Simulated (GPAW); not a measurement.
BAs (F-43m), treated twice.

```xyz
2
Lattice="0.0000 2.3885 2.3885 2.3885 0.0000 2.3885 2.3885 2.3885 0.0000" Properties=species:S:1:pos:R:3 pbc="T T T"
B     0.0000    0.0000    0.0000
As    1.1942    1.1942    1.1942
```

The cell and positions come from the Crystallography Open Database and are kept as given unless a step says otherwise.

The first (GPAW, G0W0 on PBE, PAW, 6×6×6 mesh, 143 bands, screening to 175 eV, Godby-Needs plasmon pole) moved the gap on the mesh from 1.28 eV to 1.91 eV.

Q: What gap does the second give (GPAW, G0W0 with rALDA vertex on PBE, PAW, 6×6×6 mesh, 66 bands, screening to 105 eV, Godby-Needs plasmon pole)?

1.90 eV, that is −0.01 eV from the first. 

These stock PAW sets were not made for GW; the filled d or f shell of As lies in the frozen core, which bears on start and correction.

In the G0W0 with rALDA vertex run levels were corrected at 2 k points alone, so a gap called «on the mesh» is the least over those, and an edge elsewhere would be missed.

Measured cost of this study's runs, whether or not they are used above (GPAW, PBE, BAs, 2 atoms, k-mesh 6×6×6, cutoff 600 eV), all on 4 MPI ranks of Arm Neoverse V1, shared host:

| run | bands | screening cutoff | frequencies | wall time |
| --- | --- | --- | --- | --- |
| states at fixed density | 153 | – | – | 7 s |
| GW | 143 | 175 eV | plasmon pole | 4.5 min |
| GW | 66 | 105 eV | plasmon pole | 50 s |

Each time is that of one step. Some steps read the files of earlier runs, which need not all be listed here.

[Paths, hosts, dates, memory and timing lines, banners, echoed tables and standing remarks are left out of the program output.]

[Logs are printed without paths, hosts, clocks, repeated set-up lines and the standing remarks that a program may print on its own settings, such as how far it seeks lower states.]

[Runs of the session that timed out or met a known fault of the program may be left out.]

[Hosts, paths, dates, database ids (printed as entryN), source tags and the programs' standing remarks are cut or masked in the printed files.]
